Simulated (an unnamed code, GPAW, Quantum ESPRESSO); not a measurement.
**Mg2Ge: valence-band photoemission**

Wanted: projected DOS of Mg2Ge, weighted into photoemission and X-ray emission spectra, at several levels of theory.

Method: DFT, PBE, plane-wave PAW, default files, scalar-relativistic, in the first sound run; inputs show where later runs differ, in the unnamed code, Quantum ESPRESSO 7.5 and GPAW 26.7.0.

The database entry behind the starting cell differs from later determinations by our own check (0.1 to 0.3 % short, probably kX units), so it need not match the best structure at ambient conditions.

### 1. Starting point

It takes space group Fm-3m (No. 225, cubic). Conventional cell: a = 6.378 Å, b = 6.378 Å, c = 6.378 Å, α = 90.00°, β = 90.00°, γ = 90.00°. Nearest to Ge lie 8 Mg at 2.76 Å. Mg has 4 Ge at 2.76 Å nearest. Farther neighbours are not listed.

Coordinates:

```cif
data_structure
_symmetry_space_group_name_H-M 'P 1'
_symmetry_Int_Tables_number 1
_cell_length_a 4.5099
_cell_length_b 4.5099
_cell_length_c 4.5099
_cell_angle_alpha 60.000
_cell_angle_beta 60.000
_cell_angle_gamma 60.000
_cell_volume 64.86
loop_
_atom_site_label
_atom_site_type_symbol
_atom_site_fract_x
_atom_site_fract_y
_atom_site_fract_z
_atom_site_occupancy
Ge1 Ge 0.00000 0.00000 0.00000 1
Mg2 Mg 0.75000 0.75000 0.75000 1
Mg3 Mg 0.25000 0.25000 0.25000 1
```

### 2. The base run

First the ground state, then the DOS by atom and shell, which the cross sections turn into spectra. The DOS is taken on a denser mesh than the density.

input.yaml reads:

```yaml
crystal:
  lattice:
    - [0.0, 3.189, 3.189]
    - [3.189, 0.0, 3.189]
    - [3.189, 3.189, 0.0]
  atoms:
    - { symbol: Ge, position: [0.0, 0.0, 0.0] }
    - { symbol: Mg, position: [0.75, 0.75, 0.75] }
    - { symbol: Mg, position: [0.25, 0.25, 0.25] }
kpoints:
  mp_grid: { grid: [10, 10, 10] }
  band_path:
    path:
      - [[0.0, 0.0, 0.0], [0.5, 0.0, 0.5], [0.625, 0.25, 0.625]]
      - [[0.375, 0.375, 0.75], [0.0, 0.0, 0.0], [0.5, 0.5, 0.5], [0.5, 0.25, 0.75], [0.5, 0.0, 0.5]]
    npoints: 15
scf:
  occupations: { method: fermi_dirac, width: 0.05 }
  n_extra_bands: 10
hamiltonian:
  xc: pbe
  pseudopotentials: { kind: paw }
output:
  forces: true
  stress: true
  dos:
    projected: true
    de: 0.05
    e_range: [-30, 12]
    nscf_kmesh: { grid: [18, 18, 18] }
  fatbands: true
  write_density: true
  write_potential: true
  elf: true
  volumetric_format: npy
```

Started as:

```console
dft run input.yaml --threads 4 --pin off --max-ram 8192MiB --backend cpu --events-out ev --progress --plain --runs-dir out
```

Numbers of over 12 decimals in the logs are rounded to 6 here.

The program printed:

```text
scf.n_extra_bands = 10 over 17 filled bands (N_el = 34.0): the run solves 27 bands
Engine: dft, aarch64-unknown-linux-gnu
Pseudopotentials: kind: paw
Pseudopotential: Ge, paw, valence charge 14, recommended cutoff 420 eV (normal), Ge.paw
Pseudopotential: Mg, paw, valence charge 10, recommended cutoff 420 eV (normal), Mg.paw
Functional definition: PBE
  parameter kappa = 0.804
  parameter beta = 0.066725
  exchange = pbe_x(kappa = kappa, mu = beta*pi^2/3)
  correlation = pbe_c(beta = beta)
Crystal: 3 atoms, lattice volume = 64.862 Å³
Basis set: ecut = 420 eV, 1243 PW (Γ), exchange–correlation on 64×64×64 points (8 copies of the dense FFT grid, shifted against one another)
Bands: 27, of which v1, the nominal top of the filled ones, is band 17 counted from 1 (16 counted from 0)
Symmetry: 48 space group operations
Space group: Fm-3m (ITA 225), of the structure as read, at distance tolerance 4.0e-5 Å
k-points: 47 of 1000
Non-local potential: Ge, projectors of the file, l = 0: 2, l = 1: 2, l = 2: 3, l = 3: 1
Non-local potential: Mg, projectors of the file, l = 0: 3, l = 1: 2, l = 2: 1
PAW form: soft (Blöchl's): semilocal exchange-correlation on the pseudo side does not see the compensation charge
PAW one-centre angular grid: Ge, 590 points (default); XC on 64 Gauss nodes
PAW one-centre angular grid: Mg, 110 points (default); XC on 64 Gauss nodes
Initial density: superposition of atomic densities (neutral atoms: chi_scale 0, normalization atom), corrected by the library's trained network
Initial wavefunctions: pseudopotential atomic-orbital guess
Functional: x = pbe(κ = 0.804, μ = 0.219515), c = pbe(β = 0.066725)
SCF iter   1: F=—  HF=-8143.421970 eV  |F-HF|=—  |Δ(HF+E_count)|=         —  Δρ=4.69e-3  dr2=3.72e-2  ethr=1.77e-3  ⟨swp⟩=6.1  Hψ=5878  notcnv=0  defer=7
preconditioner: auto → none  [insulator: Δε(μ)=0.245 eV  Ē_g=10.730 eV  σ=0.050 eV  W_gap=0.51  n_scr=14 (ndim 8)  ℏωp=13.0 eV  f_vac=0.038  D(μ)=0.10/eV (n_scr^D=0)  ε∞_Penn≈2.5]
SCF iter   2: F=—  HF=-8143.411452 eV  |F-HF|=—  |Δ(HF+E_count)|=   1.05e-2  Δρ=1.39e-3  dr2=1.30e-3  ethr=1.09e-4  ⟨swp⟩=2.0  Hψ=2037  notcnv=0  defer=168
SCF iter   3: F=—  HF=-8143.411469 eV  |F-HF|=—  |Δ(HF+E_count)|=   1.67e-5  Δρ=7.84e-4  dr2=3.23e-4  ethr=3.83e-6  ⟨swp⟩=2.0  Hψ=1449  notcnv=0  defer=168
SCF iter   4: F=—  HF=-8143.411541 eV  |F-HF|=—  |Δ(HF+E_count)|=   7.24e-5  Δρ=1.87e-4  dr2=2.43e-5  ethr=9.49e-7  ⟨swp⟩=2.0  Hψ=1525  notcnv=0  defer=168
SCF iter   5: F=—  HF=-8143.411540 eV  |F-HF|=—  |Δ(HF+E_count)|=   1.84e-6  Δρ=1.92e-5  dr2=1.51e-7  ethr=7.16e-8  ⟨swp⟩=2.0  Hψ=1527  notcnv=0  defer=168
SCF iter   6: F=-8143.411540 eV  HF=-8143.411540 eV  |F-HF|=1.19e-8  |Δ(HF+E_count)|=   2.04e-7  Δρ=4.14e-6  dr2=7.80e-9  ethr=2.94e-10  ⟨swp⟩=12.9  Hψ=8575  notcnv=0
SCF 1 converged in 6 iterations: F = -8143.411540 eV  dr2 = 7.80e-9
  greatest PAW one-centre occupation: 1.000 electrons in one spin orbital (limit 2), on the Mg atom at site 2 (counted from 0), in its partial waves of l = 0
NSCF: frozen V_eff on 92 k-points
NSCF: frozen V_eff on 195 k-points
SCF converged after 6 iterations
Free energy (F): -8143.411540 eV
Harris-Foulkes:  -8143.411540 eV  (|F-HF|=1.19e-8)
Internal energy: -8143.410883 eV  (E = F + TS)
E sigma→0 (E₀):  -8143.411211 eV
Entropy (-TS):   -0.000657 eV (-0.219 meV/atom)
Fermi energy:    7.028944 eV
--- Per-component energies (eV) ---
  E_band       = -851.197902
  E_kinetic    = 263.421692
  E_local      = -5735.299315  (includes V_loc(G=0)·N_el)
  E_nonlocal   = 609.284226
  E_hartree    = 2260.461431
  E_xc         = -133.896249
  E_vxc        = -139.948399  (∫ρ·V_xc dr)
  E_paw        = -2604.852441  (= ΣΔE_a)
  E_vpaw       = -369.578988  (= ΣTr[D̂ρ^β])
  E_aug_tail   = 0.000324  (compensation charges beyond the density's cutoff)
  E_ewald      = -2802.530551
  E_smearing   = -0.000657  (= −TS)
  E_closure    = -0.000000  (closes the sum)
  Σ components = -8143.411540   (vs F -8143.411540, Δ=0.00e0)
--- Forces (eV/Å), atoms counted from 1 ---
  atom   1  Ge    -0.00000000    -0.00000000     0.00000000
  atom   2  Mg    -0.00000000     0.00000000     0.00000000
  atom   3  Mg     0.00000000     0.00000000     0.00000000
  max |Σ_I F_I| component: 9.25e-18 eV/Å
--- Stress (GPa, compression-positive) ---
        1.055493      -0.000000      -0.000000
       -0.000000       1.055493      -0.000000
       -0.000000       0.000000       1.055493
  P = ⅓ Tr σ = 1.0555 GPa (10.555 kbar)
--- Band table (eV; the first three rows and the last of 47) ---
  k-point 0: bands = [... 13 lower, -2.8317, 6.9237, 6.9237, 6.9237, 7.9851, 9.7574, 9.7574, 9.7574, ... 6 higher]
  k-point 1: bands = [... 13 lower, -2.7478, 5.9251, 6.8181, 6.8181, 8.5386, 9.9483, 9.9483, 10.0187, ... 6 higher]
  k-point 2: bands = [... 13 lower, -2.5064, 4.5640, 6.5939, 6.5939, 8.4839, 10.2198, 10.2198, 11.1102, ... 6 higher]
  k-point 46: bands = [... 13 lower, -1.1014, 2.9482, 3.6074, 4.2725, 9.1642, 9.8007, 11.2858, 11.7000, ... 6 higher]
```

It took 12 s on 4 threads of Arm Neoverse N1, shared host; peak memory 0.5 GiB.

Numbers from this step:

| Quantity | Value |
| --- | --- |
| free energy | -8143.4115 eV |
| energy at zero smearing | -8143.4112 eV |
| smearing term TS | 6.57e-4 eV |
| Fermi energy | 7.029 eV |
| symmetry operations | 48 |
| pressure | 1.055 GPa |
| gap on the k-mesh | 0.1483 eV |
| zero of energy | valence-band maximum |
| share of occupied states in no projected shell | 0.0172 of the occupied states in the window |
| gap on the path | 0.1483 eV |
| least direct gap on the path | 1.061 eV |
| valence top on path | 0 eV |

Electronic bands along the path, in eV, zero at the valence-band maximum; v1 is the highest filled band, c1 the lowest empty one:

| point | v4 | v3 | v2 | v1 | c1 | c2 | c3 | c4 |
| --- | --- | --- | --- | --- | --- | --- | --- | --- |
| Γ | -9.76 | 0.00 | 0.00 | 0.00 | 1.06 | 2.83 | 2.83 | 2.83 |
| 0.47 of the way | -9.17 | -2.54 | -1.19 | -1.19 | 1.49 | 1.95 | 4.88 | 4.91 |
| X | -8.05 | -4.53 | -2.01 | -2.01 | 0.15 | 0.56 | 7.92 | 7.92 |
| 0.47 of the way | -8.05 | -4.43 | -2.59 | -1.93 | 0.37 | 1.27 | 7.26 | 7.30 |
| U | -8.08 | -4.09 | -3.51 | -1.68 | 0.72 | 3.13 | 6.06 | 6.10 |
| jump to K | -8.08 | -4.09 | -3.51 | -1.68 | 0.72 | 3.13 | 6.06 | 6.10 |
| 0.47 of the way | -8.95 | -3.31 | -2.17 | -0.47 | 2.24 | 3.70 | 3.75 | 3.84 |
| Γ | -9.76 | 0.00 | 0.00 | 0.00 | 1.06 | 2.83 | 2.83 | 2.83 |
| 0.47 of the way | -9.32 | -2.79 | -0.41 | -0.41 | 1.47 | 3.29 | 3.29 | 4.60 |
| L | -8.52 | -4.85 | -0.73 | -0.73 | 1.02 | 2.77 | 2.77 | 4.84 |
| 0.47 of the way | -8.32 | -4.51 | -2.47 | -1.41 | 2.27 | 2.31 | 4.49 | 5.46 |
| W | -8.02 | -3.67 | -3.67 | -2.70 | 2.78 | 3.74 | 3.79 | 3.79 |
| 0.53 of the way | -8.04 | -4.34 | -2.64 | -2.38 | 1.03 | 1.54 | 6.05 | 6.53 |
| X | -8.05 | -4.53 | -2.01 | -2.01 | 0.15 | 0.56 | 7.92 | 7.92 |

Of the projections kept (Ge s, Ge p, Mg s, not projected), the largest for each band there; the rest of the weight can lie on other orbitals:

| point | v4 | v3 | v2 | v1 | c1 | c2 | c3 | c4 |
| --- | --- | --- | --- | --- | --- | --- | --- | --- |
| Γ | Mg s 0.55 | Ge p 0.97 | Ge p 0.97 | Ge p 0.97 | Ge s 0.54 | not projected 1.00 | not projected 1.00 | not projected 1.00 |
| X | Ge s 0.98 | Ge p 0.59 | Ge p 0.93 | Ge p 0.93 | not projected 0.99 | Mg s 0.97 | not projected 0.95 | not projected 0.95 |
| U | Ge s 0.95 | Ge p 0.61 | Ge p 0.74 | Ge p 0.93 | not projected 0.62 | not projected 0.54 | not projected 0.89 | not projected 0.95 |
| K | Ge s 0.95 | Ge p 0.61 | Ge p 0.74 | Ge p 0.93 | not projected 0.62 | not projected 0.54 | not projected 0.89 | not projected 0.95 |
| Γ | Mg s 0.55 | Ge p 0.97 | Ge p 0.97 | Ge p 0.97 | Ge s 0.54 | not projected 1.00 | not projected 1.00 | not projected 1.00 |
| L | Ge s 0.75 | Ge p 0.65 | Ge p 0.95 | Ge p 0.95 | Mg s 0.74 | not projected 1.00 | not projected 1.00 | not projected 0.99 |

The electronic bands as a text plot (rows in eV, shown from -8.0 to 5.9 only):

```
    5.6 |+     ++         ++      +++++ ++   +      ++++     +
    5.0 | +   +            ++       +     ++++++++++  +++   +
    4.5 |  ++              +++++ +++       ++           ++ ++
    3.9 |   ++            +   ++++++      +          +   +++
    3.3 | ++                     +++++   ++++++    ++    + +
    2.7 |+++ +           +         ++++++      ++++++ +++++++
    2.1 |  ++++         +      ++++++                +++    +
    1.6 | +   ++            +++      +  ++++++     ++        ++
    1.0 |+      +++    +  ++          ++      +++++          +++
    0.4 |         ++++++++                                     ++
   -0.2 |***                     ************
   -0.8 | ****               ****  * *  **   ********
   -1.3 |   * ***         ***    ** *              ****
   -1.9 |    *   *********      * **      *          * **      **
   -2.5 |     *        *       * *         *          *  *******
   -3.1 |      **       *    ** *           *          **   *
   -3.7 |        **      *******             **          ***
   -4.2 |          ** ****  *                  *      ***   ****
   -4.8 |            *                          ******          *
   -5.4 |
   -6.0 |
   -6.6 |
   -7.1 |
   -7.7 |
         Γ           X  U|K            Γ         L        W     X
```

The DOS has structure finer than the step of the table below, so its rows give means over 2 eV, whole bins alone (the curve runs from -25.2 to 6.74 eV). Peaks (eV: height): total -23.7: 100; Ge 4p -4.2: 1.61, -2.0: 1.58, 2.9: 0.230; Ge 4s -8.2: 2.16; Mg 3s -8.5: 0.456, -4.2: 0.790, 1.7: 0.810, 2.9: 0.505; Mg 3p* 2.9: 1.62, 3.5: 1.63, 5.1: 1.58, 6.4: 1.54.

* holds the states left over by the projection beside any projected weight of its own. The DOS by E, zero at the valence-band maximum; means over each step; values in states/eV/cell:

| E (eV) | total | Ge 4p | Ge 4s | Mg 3s | Mg 3p* | Ge 3d |
| --- | --- | --- | --- | --- | --- | --- |
| -24 | 5.00 | 3.4e-5 | 0 | 7.6e-4 | 1.5e-5 | 5.00 |
| -22 | 0 | 0 | 0 | 0 | 0 | 0 |
| -20 | 0 | 0 | 0 | 0 | 0 | 0 |
| -18 | 0 | 0 | 0 | 0 | 0 | 0 |
| -16 | 0 | 0 | 0 | 0 | 0 | 0 |
| -14 | 0 | 0 | 0 | 0 | 0 | 0 |
| -12 | 0 | 0 | 0 | 0 | 0 | 0 |
| -10 | 0.167 | 0.00307 | 0.0890 | 0.0749 | 3.4e-4 | 0 |
| -8 | 0.833 | 0.00963 | 0.662 | 0.153 | 0.00816 | 0 |
| -6 | 0 | 0 | 0 | 0 | 0 | 0 |
| -4 | 1.08 | 0.704 | 0.0647 | 0.298 | 0.0177 | 1.1e-4 |
| -2 | 1.49 | 1.20 | 0.0428 | 0.149 | 0.101 | 1.5e-4 |
| 0 | 0.563 | 0.391 | 0.00556 | 0.0491 | 0.117 | 0 |
| 2 | 1.54 | 0.151 | 0.0761 | 0.497 | 0.818 | 3.5e-4 |
| 4 | 1.69 | 0.175 | 0.0268 | 0.285 | 1.20 | 1.8e-4 |

Simulated valence spectra by photon energy, shown to 13 eV, since a deeper line would dwarf them at some energies; the 100 % can be that line's tail at the edge; this run's widths, added to any smearing of the DOS itself: Gaussian 0.3 eV, Lorentzian 0.1 eV plus 0.05 an eV of depth. The intensity by binding energy, zero at the valence-band maximum; values in % of the maximum within 13 eV:

| binding energy (eV) | 21.2 eV | 60 eV | 1486.7 eV | 5950 eV | 9251.7 eV |
| --- | --- | --- | --- | --- | --- |
| -1 | 1.35 | 3.13 | 2.00 | 0.722 | 0.555 |
| 0 | 13.2 | 9.42 | 10.1 | 4.61 | 3.44 |
| 1 | 91.5 | 53.0 | 63.7 | 30.8 | 23.1 |
| 2 | 93.7 | 61.8 | 68.9 | 34.5 | 26.5 |
| 3 | 54.3 | 47.4 | 46.5 | 25.2 | 20.4 |
| 4 | 72.4 | 67.3 | 63.2 | 34.5 | 27.9 |
| 5 | 9.71 | 12.9 | 10.3 | 5.21 | 4.24 |
| 6 | 1.82 | 7.61 | 5.17 | 2.99 | 2.73 |
| 7 | 1.05 | 11.3 | 8.75 | 6.83 | 6.66 |
| 8 | 2.48 | 69.5 | 70.4 | 70.3 | 70.4 |
| 9 | 4.03 | 58.3 | 51.8 | 49.0 | 48.6 |
| 10 | 0.913 | 16.1 | 11.2 | 8.37 | 8.13 |
| 11 | 0.325 | 10.6 | 5.72 | 2.60 | 2.38 |
| 12 | - | 10.8 | 5.17 | 1.53 | 1.28 |

Maxima picked by a test of local sharpness, so broad peaks and shoulders can be missing; peaks within 0.45 eV of a curve's cut are left out. Valence peaks, by row:

| photon energy (eV) | binding energy (eV) | height (% of the maximum within 13 eV) | main shell | its share (%) |
| --- | --- | --- | --- | --- |
| 21.2 | 8.584 | 4.79 | Mg 3s | 63.23 |
| 21.2 | 4.084 | 75.41 | Ge 4p | 92.97 |
| 21.2 | 1.734 | 100 | Ge 4p | 97.91 |
| 60 | 23.63 | 3070 | Ge 3d | 100 |
| 60 | 8.334 | 100 | Ge 4s | 80.04 |
| 60 | 4.084 | 69.93 | Ge 4p | 45.82 |
| 60 | 1.834 | 63.49 | Ge 4p | 69.94 |
| 1487 | 23.63 | 1278 | Ge 3d | 99.99 |
| 1487 | 8.334 | 100 | Ge 4s | 92 |
| 1487 | 4.084 | 65.21 | Ge 4p | 70.73 |
| 1487 | 1.784 | 72.06 | Ge 4p | 89.21 |
| 5950 | 23.63 | 134.4 | Ge 3d | 99.95 |
| 5950 | 8.334 | 100 | Ge 4s | 97.02 |
| 5950 | 4.034 | 35.15 | Ge 4p | 61.53 |
| 5950 | 1.784 | 35.76 | Ge 4p | 85.22 |
| 9252 | 23.63 | 60.96 | Ge 3d | 99.89 |
| 9252 | 8.334 | 100 | Ge 4s | 97.76 |
| 9252 | 4.034 | 28.36 | Ge 4p | 55.78 |
| 9252 | 1.834 | 27.27 | Ge 4p | 81.29 |

Shapes are the site's partial DOS without matrix elements, which overweights lines from ligand s bands. Table of intensity by emission energy less the core level's binding energy, zero at the valence-band maximum; read off at these points; values in % of the unpolarised maximum:

| emission energy less the core level's binding energy (eV) | Ge K-beta valence | Ge L3-N1 | Mg L2,3 |
| --- | --- | --- | --- |
| -25.0 | 0.377 | 0.209 | 0.0892 |
| -24.0 | 0.413 | 0.236 | 0.209 |
| -23.0 | 0.454 | 0.269 | 0.165 |
| -22.0 | 0.502 | 0.310 | 0.0956 |
| -21.0 | 0.557 | 0.361 | 0.0903 |
| -20.0 | 0.623 | 0.425 | 0.0990 |
| -19.0 | 0.702 | 0.509 | 0.114 |
| -18.0 | 0.797 | 0.620 | 0.137 |
| -17.0 | 0.913 | 0.772 | 0.168 |
| -16.0 | 1.06 | 0.989 | 0.213 |
| -15.0 | 1.24 | 1.31 | 0.281 |
| -14.0 | 1.47 | 1.83 | 0.392 |
| -13.0 | 1.79 | 2.74 | 0.592 |
| -12.0 | 2.22 | 4.57 | 1.03 |
| -11.0 | 2.86 | 9.25 | 2.40 |
| -10.0 | 3.88 | 26.3 | 14.7 |
| -9.0 | 5.39 | 77.0 | 60.2 |
| -8.8 | 5.74 | 88.5 | 64.9 |
| -8.4 | 6.48 | 99.8 | 58.1 |
| -8.0 | 7.33 | 86.3 | 33.6 |
| -7.0 | 10.9 | 26.5 | 4.28 |
| -6.0 | 19.2 | 10.0 | 2.98 |
| -5.0 | 39.3 | 7.80 | 22.9 |
| -4.0 | 66.5 | 12.5 | 98.3 |
| -3.0 | 83.8 | 11.9 | 62.4 |
| -2.0 | 98.9 | 8.20 | 41.0 |
| -1.8 | 99.9 | 7.44 | 35.4 |
| -1.0 | 89.0 | 4.51 | 14.3 |
| 0.0 | 50.9 | 1.97 | 1.73 |
| 1.0 | 23.3 | 1.07 | 0.451 |

Sums over each group's atoms; left-over states aren't shared out by site. Site centres, by row:

| group | element | shell | occupied states | centre of occupied part (eV) | centre up to the window's top (eV) |
| --- | --- | --- | --- | --- | --- |
| Ge1 | Ge | 4s | 1.724 | -7.786 | -6.513 |
| Ge1 | Ge | 4p | 4.599 | -2.326 | -1.32 |
| Ge1 | Ge | 3d | 9.998 | -23.65 | -23.65 |
| Mg2 | Mg | 3s | 1.367 | -5.179 | -0.2579 |

Shapes are the site's partial DOS without matrix elements, which overweights lines from ligand s bands. Emission peaks, by row:

| line | energy (eV) | height (%) |
| --- | --- | --- |
| Ge K-beta valence | -1.734 | 100 |
| Ge L3-N1 | -8.384 | 100 |
| Ge L3-N1 | -3.634 | 13.21 |
| Mg L2,3 | -8.734 | 65.57 |
| Mg L2,3 | -4.084 | 100 |

The broadened DOS, unweighted empty DOS by E, zero at the valence-band maximum; read off at these points:

E (eV), broadened DOS, unweighted empty DOS (states/eV/cell) and a bar:
```
    -0.96       0.00 
    -0.76       0.00 
    -0.46       0.00 
    -0.26       0.00 
     0.04       0.03 
     0.24       0.09 #
     0.54       0.29 ####
     0.74       0.46 #######
     1.04       0.76 ############
     1.24       1.03 ################
     1.44       1.35 #####################
     1.74       1.77 ###########################
     1.84       1.82 ############################
     1.94       1.82 ############################
     2.24       1.54 ########################
     2.44       1.44 ######################
     2.74       1.77 ###########################
     2.94       1.94 ##############################
     3.24       1.89 #############################
     3.44       1.88 #############################
     3.74       1.73 ###########################
     3.94       1.61 #########################
     4.14       1.55 ########################
     4.44       1.54 ########################
     4.64       1.60 #########################
     4.94       1.70 ##########################
     5.14       1.75 ###########################
     5.44       1.62 #########################
     5.64       1.53 ########################
     5.94       1.56 ########################
     6.14       1.64 #########################
```

Valence density in the ac plane of a cell with a along [110], b along [-110] and c along [001] of the cube at fractional y = 0.000, with atoms of Ge and Mg within 0.2 Å of it. It is the smooth field of the valence electrons, not physical close to the nuclei.

Ten steps, logarithmic in the rise over the least value, from '_' (0 e/Å³) to '@' (38 e/Å³), each cell a mean:
```
%%++::..__________..::++%%##--..____________..--##
--::....__________....::==--....____________..::--
......____--==--____..........____..====..____....
________::**%%**::________________==%%%%==________
________::##%%**::________________==%%%%==________
__________--++--__________________..====..________
__________________________________________________
__________________________________________________
__________________________________________________
__________________________________________________
__________..::..____________________....__________
________..++##++..________________--****--________
________::##@@##::________________++%%%%++________
..______..++##++..______....______--##**--______..
::....____..::..____....::::....____::::____....::
**--....__________....--**++::..____________..::++
@@**::..__________..::**@@%%==..____________..==%%
```
Columns run along a (9.0 Å), rows up along c (6.4 Å), edges of the conventional cell, whose origin can differ from the input's. Atoms in or near the plane, at fractional coordinates: Ge at (0.00, 0.00), Ge at (0.50, 0.00), Mg at (0.25, 0.75), Mg at (0.75, 0.75), Mg at (0.25, 0.25), Mg at (0.75, 0.25).

(Part 1 of 9 ends here.)

[Logs are printed without paths, hosts, clocks, repeated set-up lines and the standing remarks that a program may print on its own settings, such as how far it seeks lower states.]

[Hosts, paths, dates, database ids (printed as entryN), source tags and the programs' standing remarks are cut or masked in the printed files.]

[Maps of the electrostatic potential energy from the unnamed code leave out the sawtooth potential of an applied field or a dipole correction, so their vacuum need not be flat; work functions include it.]

[Peak lists hold at most the 14 tallest peaks of each spectrum; further lines can be left out.]
